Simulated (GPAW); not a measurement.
## AlAs (F-43m): refractive index against wavelength

The refractive index of AlAs (F-43m) below the direct gap (2.06 eV on the mesh) is read from one computed spectrum, n = √(Re ε).

Cell: a, b, c = 4.003, 4.003, 4.003 Å (primitive vectors), 2 atoms.

Method: GPAW 26.7.0, PBE, RPA, k-mesh 13×13×13, local fields up to 70 eV, Lorentzian half width 0.12 eV.

Launch of the response step: `OMP_NUM_THREADS=1 python df.py`. The run took 91 s, its band step included, on 1 thread of Arm Neoverse V2 (shared host).

| wavelength (nm) | photon energy E (eV) | n |
| --- | --- | --- |
| 3000 | 0.413 | 2.9356 |
| 2000 | 0.620 | 2.9508 |
| 1550 | 0.800 | 2.9697 |
| 1310 | 0.946 | 2.9891 |
| 1064 | 1.165 | 3.0262 |
| 850 | 1.459 | ? |

In the single-oscillator model n² − 1 = E₀E_d/(E₀² − E²), so 1/(n² − 1) = E₀/E_d − E²/(E₀E_d) is linear in E².

Working, on the rows shown:

| x = E² (eV²) | y = 1/(n² − 1) |
| --- | --- |
| 0.170801 | 0.131272 |
| 0.384302 | 0.129748 |
| 0.639837 | 0.127892 |
| 0.895757 | 0.126028 |
| 1.35784 | 0.122581 |

Means: x̄ = 0.68971, ȳ = 0.1275. Σ(x − x̄)(y − ȳ) = -0.006254, Σ(x − x̄)² = 0.8539. Slope = -0.006254 / 0.8539 = -0.007324; intercept = ȳ − slope · x̄ = 0.13256. Turned back into n, the line misses the rows shown by at most 0.00035.

Q: Fill in the last column of the withheld row.

A: At x = 2.1276 the line gives y = 0.11697, that is 3.0901. The run gave 3.0942, so the extrapolation is off by 0.0041, 3 % of the range in the table.

Refitted with all rows, the slope is -0.007483 and the intercept 0.13265. These give E₀ = √(intercept/−slope) = 4.21 eV and E_d = E₀/intercept = 31.7 eV; E₀ is 2.0 times the direct gap. The electronic limit at long wavelengths, without lattice vibrations, is n = √(1 + 1/intercept) = 2.922. Excitons are left out; PBE gaps are as a rule too small. The values come from a sum over the points of one k-mesh and carry its error, which grows as the direct gap shrinks. Spin-orbit coupling is left out.
